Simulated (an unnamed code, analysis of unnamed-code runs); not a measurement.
**Li vacancy with H in LiTaO3: local vibrational mode, PBE**

Aim: the local vibrational mode of the Li vacancy with H in LiTaO3, to be set beside the measurement. Set-up: PBE, 80-site cell, measured lattice, 420 eV, k: the single point 1/4 1/4 1/4. The model is a cell of 80 host atoms with 1 Li taken out and 1 H put in. The frequencies come from force constants among the defect atom and its neighbours, with the masses of the isotopes named. The measured lattice removes the functional's error in the volume.

What was measured. O-H stretch, 1H: 3475 cm⁻¹, by FT-IR absorption (“Optical Properties of Mg, Fe, Co-Doped Near-Stoichiometric LiTaO3 Single Crystals”, 2012, pmc:5448910). The calculation is set beside it at the end.

Method: plane-wave PAW DFT, PBE; relaxation of all atoms of a defect supercell, in the unnamed code.

### 1. The structure

The cell holds 80 atoms: 15 Li, 16 Ta, 48 O and 1 H. Cell: a = 10.948 Å, b = 10.948 Å, c = 10.948 Å, α = 56.2°, β = 56.2°, γ = 56.2°. It derives from LiTaO3 (space group R3c). Nearest the centre at fractional (0.606, 0.608, 0.610): H80 at 1.03 Å, O37 at 2.02 Å, O56 at 2.05 Å, O65 at 2.05 Å, O39 at 2.26 Å, O60 at 2.26 Å, O68 at 2.29 Å, Ta3 at 2.97 Å.

The host's primitive cell comes from a first run (plane-wave PAW DFT, PBE; relaxation of the host's atoms at the measured cell): vectors of 5.474, 5.474 and 5.474 Å. That is 10.57 Å³ an atom. The supercell is built on it.

### 2. Relaxation, charge 0

Every later number rests on the structure around the defect, so the atoms are relaxed at the host's lattice first.

relax/input.yaml

```yaml
relax:
  f_tol: 0.01
  max_steps: 80
  random_displacement: { amplitude: 0.02, seed: 522 }
crystal:
  lattice:
    - [5.15399998, 2.97566324, 9.18866661]
    - [-5.15399998, 2.97566324, 9.18866661]
    - [0.0, -5.95132659, 9.18866658]
  atoms:
    - { symbol: Li, position: [0.35875244, 0.35875244, 0.35875244] }
    - { symbol: Li, position: [0.10875244, 0.10875244, 0.10875244] }
    - { symbol: Ta, position: [0.499875916, 0.499875916, 0.499875916] }
    - { symbol: Ta, position: [0.249875916, 0.249875916, 0.249875916] }
    - { symbol: O, position: [0.137127677, 0.316115665, 0.442578301] }
    - { symbol: O, position: [0.316115665, 0.442578301, 0.137127677] }
    - { symbol: O, position: [0.442578301, 0.137127677, 0.316115665] }
    - { symbol: O, position: [0.192578301, 0.066115665, 0.387127677] }
    - { symbol: O, position: [0.387127677, 0.192578301, 0.066115665] }
    - { symbol: O, position: [0.066115665, 0.387127677, 0.192578301] }
    - { symbol: Li, position: [0.35875244, 0.35875244, 0.85875244] }
    - { symbol: Li, position: [0.10875244, 0.10875244, 0.60875244] }
    - { symbol: Ta, position: [0.499875916, 0.499875916, 0.999875916] }
    - { symbol: Ta, position: [0.249875916, 0.249875916, 0.749875916] }
    - { symbol: O, position: [0.137127677, 0.316115665, 0.942578301] }
    - { symbol: O, position: [0.316115665, 0.442578301, 0.637127677] }
    - { symbol: O, position: [0.442578301, 0.137127677, 0.816115665] }
    - { symbol: O, position: [0.192578301, 0.066115665, 0.887127677] }
    - { symbol: O, position: [0.387127677, 0.192578301, 0.566115665] }
    - { symbol: O, position: [0.066115665, 0.387127677, 0.692578301] }
    - { symbol: Li, position: [0.35875244, 0.85875244, 0.35875244] }
    - { symbol: Li, position: [0.10875244, 0.60875244, 0.10875244] }
    - { symbol: Ta, position: [0.499875916, 0.999875916, 0.499875916] }
    - { symbol: Ta, position: [0.249875916, 0.749875916, 0.249875916] }
    - { symbol: O, position: [0.137127677, 0.816115665, 0.442578301] }
    - { symbol: O, position: [0.316115665, 0.942578301, 0.137127677] }
    - { symbol: O, position: [0.442578301, 0.637127677, 0.316115665] }
    - { symbol: O, position: [0.192578301, 0.566115665, 0.387127677] }
    - { symbol: O, position: [0.387127677, 0.692578301, 0.066115665] }
    - { symbol: O, position: [0.066115665, 0.887127677, 0.192578301] }
    - { symbol: Li, position: [0.35875244, 0.85875244, 0.85875244] }
    - { symbol: Li, position: [0.10875244, 0.60875244, 0.60875244] }
    - { symbol: Ta, position: [0.499875916, 0.999875916, 0.999875916] }
    - { symbol: Ta, position: [0.249875916, 0.749875916, 0.749875916] }
    - { symbol: O, position: [0.137127677, 0.816115665, 0.942578301] }
    - { symbol: O, position: [0.316115665, 0.942578301, 0.637127677] }
    - { symbol: O, position: [0.442578301, 0.637127677, 0.816115665] }
    - { symbol: O, position: [0.192578301, 0.566115665, 0.887127677] }
    - { symbol: O, position: [0.387127677, 0.692578301, 0.566115665] }
    - { symbol: O, position: [0.066115665, 0.887127677, 0.692578301] }
    - { symbol: Li, position: [0.85875244, 0.35875244, 0.35875244] }
    - { symbol: Li, position: [0.60875244, 0.10875244, 0.10875244] }
    - { symbol: Ta, position: [0.999875916, 0.499875916, 0.499875916] }
    - { symbol: Ta, position: [0.749875916, 0.249875916, 0.249875916] }
    - { symbol: O, position: [0.637127677, 0.316115665, 0.442578301] }
    - { symbol: O, position: [0.816115665, 0.442578301, 0.137127677] }
    - { symbol: O, position: [0.942578301, 0.137127677, 0.316115665] }
    - { symbol: O, position: [0.692578301, 0.066115665, 0.387127677] }
    - { symbol: O, position: [0.887127677, 0.192578301, 0.066115665] }
    - { symbol: O, position: [0.566115665, 0.387127677, 0.192578301] }
    - { symbol: Li, position: [0.85875244, 0.35875244, 0.85875244] }
    - { symbol: Li, position: [0.60875244, 0.10875244, 0.60875244] }
    - { symbol: Ta, position: [0.999875916, 0.499875916, 0.999875916] }
    - { symbol: Ta, position: [0.749875916, 0.249875916, 0.749875916] }
    - { symbol: O, position: [0.637127677, 0.316115665, 0.942578301] }
    - { symbol: O, position: [0.816115665, 0.442578301, 0.637127677] }
    - { symbol: O, position: [0.942578301, 0.137127677, 0.816115665] }
    - { symbol: O, position: [0.692578301, 0.066115665, 0.887127677] }
    - { symbol: O, position: [0.887127677, 0.192578301, 0.566115665] }
    - { symbol: O, position: [0.566115665, 0.387127677, 0.692578301] }
    - { symbol: Li, position: [0.85875244, 0.85875244, 0.35875244] }
    - { symbol: Li, position: [0.60875244, 0.60875244, 0.10875244] }
    - { symbol: Ta, position: [0.999875916, 0.999875916, 0.499875916] }
    - { symbol: Ta, position: [0.749875916, 0.749875916, 0.249875916] }
    - { symbol: O, position: [0.637127677, 0.816115665, 0.442578301] }
    - { symbol: O, position: [0.816115665, 0.942578301, 0.137127677] }
    - { symbol: O, position: [0.942578301, 0.637127677, 0.316115665] }
    - { symbol: O, position: [0.692578301, 0.566115665, 0.387127677] }
    - { symbol: O, position: [0.887127677, 0.692578301, 0.066115665] }
    - { symbol: O, position: [0.566115665, 0.887127677, 0.192578301] }
    - { symbol: Li, position: [0.85875244, 0.85875244, 0.85875244] }
    - { symbol: Ta, position: [0.999875916, 0.999875916, 0.999875916] }
    - { symbol: Ta, position: [0.749875916, 0.749875916, 0.749875916] }
    - { symbol: O, position: [0.637127677, 0.816115665, 0.942578301] }
    - { symbol: O, position: [0.816115665, 0.942578301, 0.637127677] }
    - { symbol: O, position: [0.942578301, 0.637127677, 0.816115665] }
    - { symbol: O, position: [0.692578301, 0.566115665, 0.887127677] }
    - { symbol: O, position: [0.887127677, 0.692578301, 0.566115665] }
    - { symbol: O, position: [0.566115665, 0.887127677, 0.692578301] }
    - { symbol: H, position: [0.524657301, 0.623942677, 0.714968665] }
basis:
  ecutwfc: 420
  xc_grid: 2
hamiltonian:
  xc: pbe
kpoints:
  mp_grid: { grid: [1, 1, 1], shift: [0.25, 0.25, 0.25] }
scf:
  occupations: { method: fermi_dirac, width: 0.01 }
  max_iter: 120
output:
  forces: true
checkpoint:
  write: "../relax.run"
  compress: false
  write_wavefunctions: true
  write_every: 100000
```

Command:

```
$ dft run input.yaml --threads 2 --pin off --max-ram 4710MiB --backend cpu --events-out ev --progress --plain --runs-dir out
```

Numbers of over 12 decimals in the logs are rounded to 6 here.

The program printed:

```text
[... repeated set-up lines and file paths are left out, and long positions are rounded to six places ...]
Engine: dft, aarch64-unknown-linux-gnu
Pseudopotentials: kind: paw
Pseudopotential: Li, paw, valence charge 3, recommended cutoff 420 eV (normal), Li.paw
Pseudopotential: Ta, paw, valence charge 13, recommended cutoff 420 eV (normal), Ta.paw
Pseudopotential: O, paw, valence charge 6, recommended cutoff 420 eV (normal), O.paw
Pseudopotential: H, paw, valence charge 1, recommended cutoff 420 eV (normal), H.paw
Functional definition: PBE
  parameter kappa = 0.804
  parameter beta = 0.066725
  exchange = pbe_x(kappa = kappa, mu = beta*pi^2/3)
  correlation = pbe_c(beta = beta)
Crystal: 80 atoms, lattice volume = 845.536 Å³
Basis set: ecut = 420 eV, 16489 PW (Γ), exchange–correlation on 150×150×150 points (8 copies of the dense FFT grid, shifted against one another)
Bands: 351, of which v1, the nominal top of the filled ones, is band 271 counted from 1 (270 counted from 0)
Symmetry: 1 space group operations
k-points: 1
Non-local potential: Li, projectors of the file, l = 0: 3, l = 1: 2, l = 2: 1
Non-local potential: Ta, projectors of the file, l = 0: 3, l = 1: 2, l = 2: 2, l = 3: 1
Non-local potential: O, projectors of the file, l = 0: 2, l = 1: 2, l = 2: 1
Non-local potential: H, projectors of the file, l = 0: 2, l = 1: 1
PAW form: soft (Blöchl's): semilocal exchange-correlation on the pseudo side does not see the compensation charge
PAW one-centre angular grid: Li, 110 points (default); XC on 64 Gauss nodes
PAW one-centre angular grid: Ta, 590 points (default); XC on 64 Gauss nodes
PAW one-centre angular grid: O, 110 points (default); XC on 64 Gauss nodes
PAW one-centre angular grid: H, 110 points (default); XC on 64 Gauss nodes
Initial density: superposition of atomic densities (neutral atoms: chi_scale 0, normalization atom), corrected by the library's trained network
Initial wavefunctions: pseudopotential atomic-orbital guess
Functional: x = pbe(κ = 0.804, μ = 0.219515), c = pbe(β = 0.066725)
SCF iter   1: F=—  HF=-189333.656663 eV  |F-HF|=—  |Δ(HF+E_count)|=         —  Δρ=1.91e-3  dr2=2.25e-2  ethr=1.77e-3  ⟨swp⟩=6.0  Hψ=1421  notcnv=0  defer=7
preconditioner: auto → Resta (q_TF=auto, 2.533 Å⁻¹)  ε∞=5.0  [insulator: Δε(μ)=3.573 eV  Ē_g=12.474 eV  σ=0.010 eV  W_gap=1.00  n_scr=234 (ndim 8)  ℏωp=25.0 eV  f_vac=0.019  D(μ)=0.00/eV (n_scr^D=0)  ε∞_Penn≈5.0]
SCF iter   2: F=—  HF=-189333.659752 eV  |F-HF|=—  |Δ(HF+E_count)|=   3.09e-3  Δρ=9.94e-4  dr2=4.49e-3  ethr=4.15e-6  ⟨swp⟩=2.0  Hψ=680  notcnv=0  defer=75
SCF iter   3: F=—  HF=-189333.664388 eV  |F-HF|=—  |Δ(HF+E_count)|=   4.64e-3  Δρ=4.23e-4  dr2=1.35e-3  ethr=8.29e-7  ⟨swp⟩=2.0  Hψ=471  notcnv=0  defer=75
SCF iter   4: F=—  HF=-189333.665041 eV  |F-HF|=—  |Δ(HF+E_count)|=   6.53e-4  Δρ=1.22e-4  dr2=1.22e-4  ethr=2.48e-7  ⟨swp⟩=2.0  Hψ=468  notcnv=0  defer=75
SCF iter   5: F=—  HF=-189333.665093 eV  |F-HF|=—  |Δ(HF+E_count)|=   5.17e-5  Δρ=5.73e-5  dr2=2.71e-5  ethr=2.24e-8  ⟨swp⟩=3.0  Hψ=469  notcnv=0  defer=75
SCF iter   6: F=—  HF=-189333.665099 eV  |F-HF|=—  |Δ(HF+E_count)|=   6.30e-6  Δρ=2.15e-5  dr2=3.86e-6  ethr=5.00e-9  ⟨swp⟩=3.0  Hψ=469  notcnv=0  defer=75
SCF iter   7: F=-189333.665101 eV  HF=-189333.665102 eV  |F-HF|=3.75e-7  |Δ(HF+E_count)|=   2.76e-6  Δρ=1.22e-5  dr2=1.13e-6  ethr=4.61e-10  ⟨swp⟩=4.0  Hψ=1041  notcnv=0
SCF 1 converged in 7 iterations: F = -189333.665101 eV  dr2 = 1.13e-6
  greatest PAW one-centre occupation: 1.000 electrons in one spin orbital (limit 2), on the Li atom at site 51 (counted from 0), in its partial waves of l = 0
relax step   1: F+E_penalty+E_count = -189333.66510144 eV  Δ(F+E_penalty+E_count) = +0.000e0 eV  max|allowed force component| = 3.381e0 eV/Å  Δτ_max = 0.0000 Å  (7 SCF iters, dr2 threshold 2.50e-6 eV, accepted)
[... the SCF cycles and remarks between the steps are left out from here to the last step ...]
relax step   2: F+E_penalty+E_count = -189334.50549936 eV  Δ(F+E_penalty+E_count) = -8.404e-1 eV  max|allowed force component| = 9.524e-1 eV/Å  Δτ_max = 0.1938 Å  (6 SCF iters, dr2 threshold 1.00e-4 eV, accepted)
relax step   3: F+E_penalty+E_count = -189334.59511938 eV  Δ(F+E_penalty+E_count) = -8.962e-2 eV  max|allowed force component| = 6.024e-1 eV/Å  Δτ_max = 0.1001 Å  (5 SCF iters, dr2 threshold 5.67e-5 eV, accepted)
relax step   4: F+E_penalty+E_count = -189334.64415431 eV  Δ(F+E_penalty+E_count) = -4.903e-2 eV  max|allowed force component| = 2.366e-1 eV/Å  Δτ_max = 0.1722 Å  (6 SCF iters, dr2 threshold 2.88e-5 eV, accepted)
relax step   5: F+E_penalty+E_count = -189334.66220480 eV  Δ(F+E_penalty+E_count) = -1.805e-2 eV  max|allowed force component| = 2.264e-1 eV/Å  Δτ_max = 0.1129 Å  (6 SCF iters, dr2 threshold 8.63e-6 eV, accepted)
relax step   6: F+E_penalty+E_count = -189334.66788986 eV  Δ(F+E_penalty+E_count) = -5.685e-3 eV  max|allowed force component| = 1.420e-1 eV/Å  Δτ_max = 0.0275 Å  (5 SCF iters, dr2 threshold 7.91e-6 eV, accepted)
relax step   7: F+E_penalty+E_count = -189334.66889576 eV  Δ(F+E_penalty+E_count) = -1.006e-3 eV  max|allowed force component| = 9.234e-2 eV/Å  Δτ_max = 0.0227 Å  (5 SCF iters, dr2 threshold 7.94e-6 eV, accepted)
relax step   8: F+E_penalty+E_count = -189334.67091692 eV  Δ(F+E_penalty+E_count) = -2.021e-3 eV  max|allowed force component| = 2.355e-2 eV/Å  Δτ_max = 0.0107 Å  (5 SCF iters, dr2 threshold 3.36e-6 eV, accepted)
relax step   9: F+E_penalty+E_count = -189334.67102589 eV  Δ(F+E_penalty+E_count) = -1.090e-4 eV  max|allowed force component| = 2.123e-2 eV/Å  Δτ_max = 0.0037 Å  (6 SCF iters, accepted)
SCF iter   1: F=—  HF=-189334.671049 eV  |F-HF|=—  |Δ(HF+E_count)|=         —  Δρ=1.37e-4  dr2=1.34e-4  ethr=2.95e-7  ⟨swp⟩=4.0  Hψ=765  notcnv=0  defer=75
SCF iter   2: F=—  HF=-189334.671008 eV  |F-HF|=—  |Δ(HF+E_count)|=   4.07e-5  Δρ=6.76e-5  dr2=2.50e-5  ethr=2.47e-8  ⟨swp⟩=1.0  Hψ=404  notcnv=0  defer=75
SCF iter   3: F=—  HF=-189334.671159 eV  |F-HF|=—  |Δ(HF+E_count)|=   1.51e-4  Δρ=2.97e-5  dr2=6.85e-6  ethr=4.62e-9  ⟨swp⟩=2.0  Hψ=516  notcnv=0  defer=75
SCF iter   4: F=—  HF=-189334.671158 eV  |F-HF|=—  |Δ(HF+E_count)|=   1.04e-6  Δρ=7.53e-6  dr2=4.92e-7  ethr=1.26e-9  ⟨swp⟩=2.0  Hψ=423  notcnv=0  defer=75
SCF iter   5: F=-189334.671158 eV  HF=-189334.671158 eV  |F-HF|=1.77e-8  |Δ(HF+E_count)|=   2.08e-8  Δρ=2.49e-6  dr2=5.54e-8  ethr=1.85e-11  ⟨swp⟩=5.0  Hψ=988  notcnv=0
SCF 10 converged in 5 iterations: F = -189334.671158 eV  dr2 = 5.54e-8
relax step  10: F+E_penalty+E_count = -189334.67115754 eV  Δ(F+E_penalty+E_count) = -1.316e-4 eV  max|allowed force component| = 6.095e-3 eV/Å  Δτ_max = 0.0017 Å  (5 SCF iters, accepted)
NSCF: frozen V_eff on 1 k-points
the band table was solved once a step of the walk had ended and its energy, with any forces and stress, was formed, with the checks that follow a solve (1445 applications of the Hamiltonian). They found nothing against the state; [...]
SCF converged after 5 iterations
Free energy (F): -189334.671158 eV
Harris-Foulkes:  -189334.671158 eV  (|F-HF|=1.77e-8)
Internal energy: -189334.671158 eV  (E = F + TS)
E sigma→0 (E₀):  -189334.671158 eV
Fermi energy:    9.614364 eV
--- Per-component energies (eV) ---
  E_band       = -4691.421843
  E_kinetic    = 14593.593453
  E_local      = -31898.907791  (includes V_loc(G=0)·N_el)
  E_nonlocal   = 2036.431743
  E_hartree    = 11153.370035
  E_xc         = -7209.989196
  E_vxc        = -8005.352386  (∫ρ·V_xc dr)
  E_paw        = -142259.636012  (= ΣΔE_a)
  E_vpaw       = -3724.046734  (= ΣTr[D̂ρ^β])
  E_aug_tail   = 0.120327  (compensation charges beyond the density's cutoff)
  E_ewald      = -35749.653716
  E_smearing   = -0.000000  (= −TS)
  E_closure    = -0.000000  (closes the sum)
  Σ components = -189334.671158   (vs F -189334.671158, Δ=0.00e0)
--- Forces (eV/Å), atoms counted from 1 ---
  atom   1  Li     0.00059169     0.00032022     0.00155718
  atom   2  Li     0.00008765    -0.00042839     0.00007808
  [... 10 atoms left out ...]
  atom  13  Ta    -0.00609485    -0.00180014     0.00311488
  [... 20 atoms left out ...]
  atom  34  Ta     0.00528253     0.00073933     0.00169382
  [... 1 atom left out ...]
  atom  36  O      0.00024211     0.00074483     0.00139486
  atom  37  O      0.00104398     0.00271761    -0.00019445
  [... 1 atom left out ...]
  atom  39  O     -0.00029554     0.00032359    -0.00116969
  [... 16 atoms left out ...]
  atom  56  O      0.00065309     0.00033498    -0.00030999
  [... 3 atoms left out ...]
  atom  60  O     -0.00155266     0.00114513    -0.00257375
  [... 4 atoms left out ...]
  atom  65  O      0.00026921    -0.00099144     0.00018619
  [... 2 atoms left out ...]
  atom  68  O      0.00047367    -0.00245130    -0.00230771
  [... 11 atoms left out ...]
  atom  80  H     -0.00137485    -0.00237721     0.00037608
  max |Σ_I F_I| component: 5.16e-5 eV/Å
--- Band table (eV) ---
  k-point 0: bands = ["-59.4792", "-59.4197", "-59.3939", "-59.3565", [... 343 left out ...] "17.9595", "17.9905", "18.0247", "18.0767"]
--- Relaxed structure (10 steps of the walk, 10 accepted, 0 SCFs on fresh bases) ---
  F+E_penalty+E_count = -189334.67115754 eV   max|allowed force component| = 6.095e-3 eV/Å
  atoms:
    - { symbol: Li, position: [0.352594, 0.355739, 0.368918] }
    - { symbol: Li, position: [0.113060, 0.106980, 0.104429] }
    [... 10 atoms left out ...]
    - { symbol: Ta, position: [0.502855, 0.488925, 1.016367] }
    [... 20 atoms left out ...]
    - { symbol: Ta, position: [0.245184, 0.753616, 0.745153] }
    [... 1 atom left out ...]
    - { symbol: O, position: [0.315734, 0.942243, 0.635098] }
    - { symbol: O, position: [0.452848, 0.635925, 0.808119] }
    [... 1 atom left out ...]
    - { symbol: O, position: [0.380631, 0.695102, 0.564767] }
    [... 16 atoms left out ...]
    - { symbol: O, position: [0.820022, 0.436321, 0.641725] }
    [... 3 atoms left out ...]
    - { symbol: O, position: [0.562705, 0.382935, 0.694821] }
    [... 4 atoms left out ...]
    - { symbol: O, position: [0.639209, 0.822305, 0.436107] }
    [... 2 atoms left out ...]
    - { symbol: O, position: [0.693925, 0.562863, 0.382419] }
    [... 11 atoms left out ...]
    - { symbol: H, position: [0.548036, 0.626119, 0.714447] }
```

Wall time 7.8 min (2 threads of Arm Neoverse N1, shared host); peak memory 2 GiB; 15 min of CPU time.

(Part 1 of 2 ends here.)

[Logs are printed without paths, hosts, clocks, repeated set-up lines and the standing remarks that a program may print on its own settings, such as how far it seeks lower states.]

[Hosts, paths, dates, database ids (printed as entryN), source tags and the programs' standing remarks are cut or masked in the printed files.]

[For some hosts the program warned that the k-mesh of the response run may be too coarse for force constants and the static dielectric constant; such warnings are not shown here.]
